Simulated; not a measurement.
# Li2O (Fm-3m), small polaron or free hole, part 3 of 3

Aim: find out whether an added hole stays on a pair of O atoms pulled together in Li2O (Fm-3m) by distorting the lattice there, how its energy compares with the band edge, and how the answer depends on the level of theory. The model is a cell of 81 host atoms.

Plane-wave PAW DFT, PBEsol+U; relaxation of all atoms of a supercell at fixed charge in a uniform background; PAW set soft_1.

So far. Step 8 (Relaxing again with PBEsol+U (2 eV)): From the single point at the end of this step. The sizes of the moments in the atoms' spheres add to about 1.0 μB, shared by about 28 atoms in effect: the carrier has spread out. Step 9 (Relaxing again with PBEsol): From the single point at the end of this step. The sizes of the moments in the atoms' spheres add to about 0.9 μB, shared by about 28 atoms in effect: the carrier has spread out.

### 10. Relaxing again with r2SCAN

As a control, the same structure relaxes without exact exchange or U. The start is the structure of PBEsol+U (5 eV). The final points of this step sample the zone centre alone, those of the first one point at (¼, ¼, ¼).

Contents of qp1_M1_trap.scanrelax/input.yaml:

```yaml
crystal:
  checkpoint: "../qp1_M1_trap.U5relax.run"
  host: checkpoint
total_charge: 1
basis:
  ecutwfc: 500
  xc_grid: 2
hamiltonian:
  xc: r2scan
  pseudopotentials: { kind: paw, paw: { folder: soft_1 } }
kpoints:
  mp_grid: { grid: [1, 1, 1] }
magnetization:
  spin_polarized: true
  initial_magnetization: 1
  spin_locking: { lock_magnetization: hard }
scf:
  occupations: { method: fermi_dirac, width: 0.01 }
  max_iter: 100
output:
  forces: true
  charged_corrections:
    epsilon: 2.94
    static_epsilon: 7.44
    defect_position: [0.5, 0.333333, 0.666667]
relax:
  f_tol: 0.02
  max_steps: 60
  escape_saddle: false
checkpoint:
  write: "../qp1_M1_trap.scanrelax.run"
  compress: false
  write_wavefunctions: true
  write_every: 100000
```

Command:

```console
> dft run input.yaml --threads 4 --pin off --max-ram 9420MiB --backend cpu --events-out ev --progress --plain --runs-dir out
```

It took 2.8 min on 4 threads of Arm Neoverse V2, shared host; peak memory 1.7 GiB.

The relaxation took 6 steps and gained 0.60 eV.

From the single point at the end of this step. The sizes of the moments in the atoms' spheres add to about 1.0 μB, shared by about 28 atoms in effect: the carrier has spread out.

No level is given here: the program refused to align this charged cell with the host.

### 11. A neutral triplet from the same start, PBEsol+U (5 eV)

An electron added to the trapped hole gives a neutral cell with two parallel spins, the model of a self-trapped exciton. It is relaxed from the same distorted start.

Contents of q0_M2_trap.U5relax/input.yaml:

```yaml
crystal:
  lattice:
    - [0.0, 6.86718926, 6.86718926]
    - [6.86718926, 0.0, 6.86718926]
    - [6.86718926, 6.86718926, 0.0]
  atoms:
    - { symbol: Li, position: [0.25, 0.25, 0.25] }
    - { symbol: Li, position: [0.083333, 0.083333, 0.083333] }
[... 28 atom lines left out ...]
    - { symbol: Li, position: [0.583333, 0.25, 0.583333] }
[... 2 atom lines left out ...]
    - { symbol: Li, position: [0.583333, 0.25, 0.916667] }
[... 9 atom lines left out ...]
    - { symbol: Li, position: [0.416667, 0.416667, 0.75] }
    - { symbol: O, position: [0.392018, 0.333333, 0.666667], spin: 1.0 }
[... 16 atom lines left out ...]
    - { symbol: Li, position: [0.75, 0.083333, 0.75] }
[... 9 atom lines left out ...]
    - { symbol: O, position: [0.607982, 0.333333, 0.666667], spin: 1.0 }
[... 8 atom lines left out ...]
    - { symbol: O, position: [0.666667, 0.666667, 0.666667] }
  host:
    repeats: [3, 3, 3]
    atoms:
      - { symbol: Li, position: [0.75, 0.75, 0.75] }
      - { symbol: Li, position: [0.25, 0.25, 0.25] }
      - { symbol: O, position: [0.0, 0.0, 0.0] }
basis:
  ecutwfc: 420
  xc_grid: 2
hamiltonian:
  xc: pbesol
  hubbard:
    sites: [{ species: O, l: p, u_eff: 5.0 }]
    projectors: ortho-atomic
  pseudopotentials: { kind: paw, paw: { folder: soft_1 }, xc_functional: pbe }
kpoints:
  mp_grid: { grid: [1, 1, 1] }
magnetization:
  spin_polarized: true
  initial_magnetization: 2
  spin_locking: { lock_magnetization: hard }
scf:
  occupations: { method: fixed }
  max_iter: 100
output:
  forces: true
  charged_corrections:
    epsilon: 2.94
    static_epsilon: 7.44
    defect_position: [0.5, 0.333333, 0.666667]
relax:
  f_tol: 0.02
  max_steps: 60
  random_displacement: { amplitude: 0.02, seed: 9088 }
checkpoint:
  write: "../q0_M2_trap.U5relax.run"
  compress: false
  write_wavefunctions: true
  write_every: 100000
```

Run time: 3.9 min. Hardware: 4 threads; peak memory 1.3 GiB; 15 min of CPU time.

The triplet lies 6.11 eV above the ground state, against a gap of 6.49 eV; 90 % of its moment in the spheres lies within 3.2 Å of O72.

### 12. All levels of theory side by side

```
level of theory    atoms                k-points  gap (eV)  atoms that share the moment  localised  energy against the free hole (eV)  Koopmans miss (eV)  time for the trial state
PBEsol+U (5 eV)  relaxed  one point at (¼, ¼, ¼)      6.49                          1.3        yes                              -0.07               -0.54                   4.5 min
PBEsol+U (4 eV)  relaxed   the zone centre alone         -                     about 28         no                                  -                   -                   3.4 min
PBEsol+U (2 eV)  relaxed   the zone centre alone         -                     about 28         no                                  -                   -                   1.8 min
         PBEsol  relaxed   the zone centre alone         -                     about 28         no                                  -                   -                      55 s
         r2SCAN  relaxed   the zone centre alone         -                     about 28         no                                  -                   -                   3.2 min
```

### 13. Results

```
carrier localised (PBEsol+U (5 eV))                        : yes
carrier localised (PBEsol+U (4 eV))                        : no
carrier localised (PBEsol+U (2 eV))                        : no
carrier localised (PBEsol)                                 : no
carrier localised (r2SCAN)                                 : no
energy of the hole against its band edge (PBEsol+U (5 eV)) : -0.07 eV
triplet over the ground state (PBEsol+U (5 eV))            : 6.11 eV
```

With PBEsol+U (5 eV) the hole is localised, mostly on O72, and lies within 0.1 eV of the free carrier (-0.07 eV), too close to call. The pair of the trial did not stay bound. Among the unlike neighbours of O72, the distance changes most, or as much as any, to Li44, from 1.98 to 2.25 Å (PBEsol+U (5 eV)). The answer hangs on the method: localised after relaxing with PBEsol+U (5 eV), spread with PBEsol+U (4 eV), PBEsol+U (2 eV), PBEsol and r2SCAN. Semilocal functionals favour spread carriers, so their answer alone decides nothing. The Koopmans misses (0.54 eV with PBEsol+U (5 eV)) allow no firm verdict on self-interaction, since a miss is smaller than the correction that enters it. The triplet lies 6.11 eV above the ground state, against a gap of 6.49 eV; 90 % of its moment in the spheres lies within 3.2 Å of O72. The point with the carrier in the undistorted cell ran without the search for lower states. The rows differ in their k-points too, so differences between them mix the functional with the sampling. One trial site was relaxed, so another site or form can lie lower. What this leaves open: one k-point off the zone centre stands for the whole zone; gap and trapping depend on the U chosen (O p 5.0 eV).

[Logs are printed without paths, hosts, clocks, repeated set-up lines and the standing remarks that a program may print on its own settings, such as how far it seeks lower states.]

[Hosts, paths, dates, database ids (printed as entryN), source tags and the programs' standing remarks are cut or masked in the printed files.]

[For some hosts the program warned that the k-mesh of the response run may be too coarse for force constants and the static dielectric constant; such warnings are not shown here.]
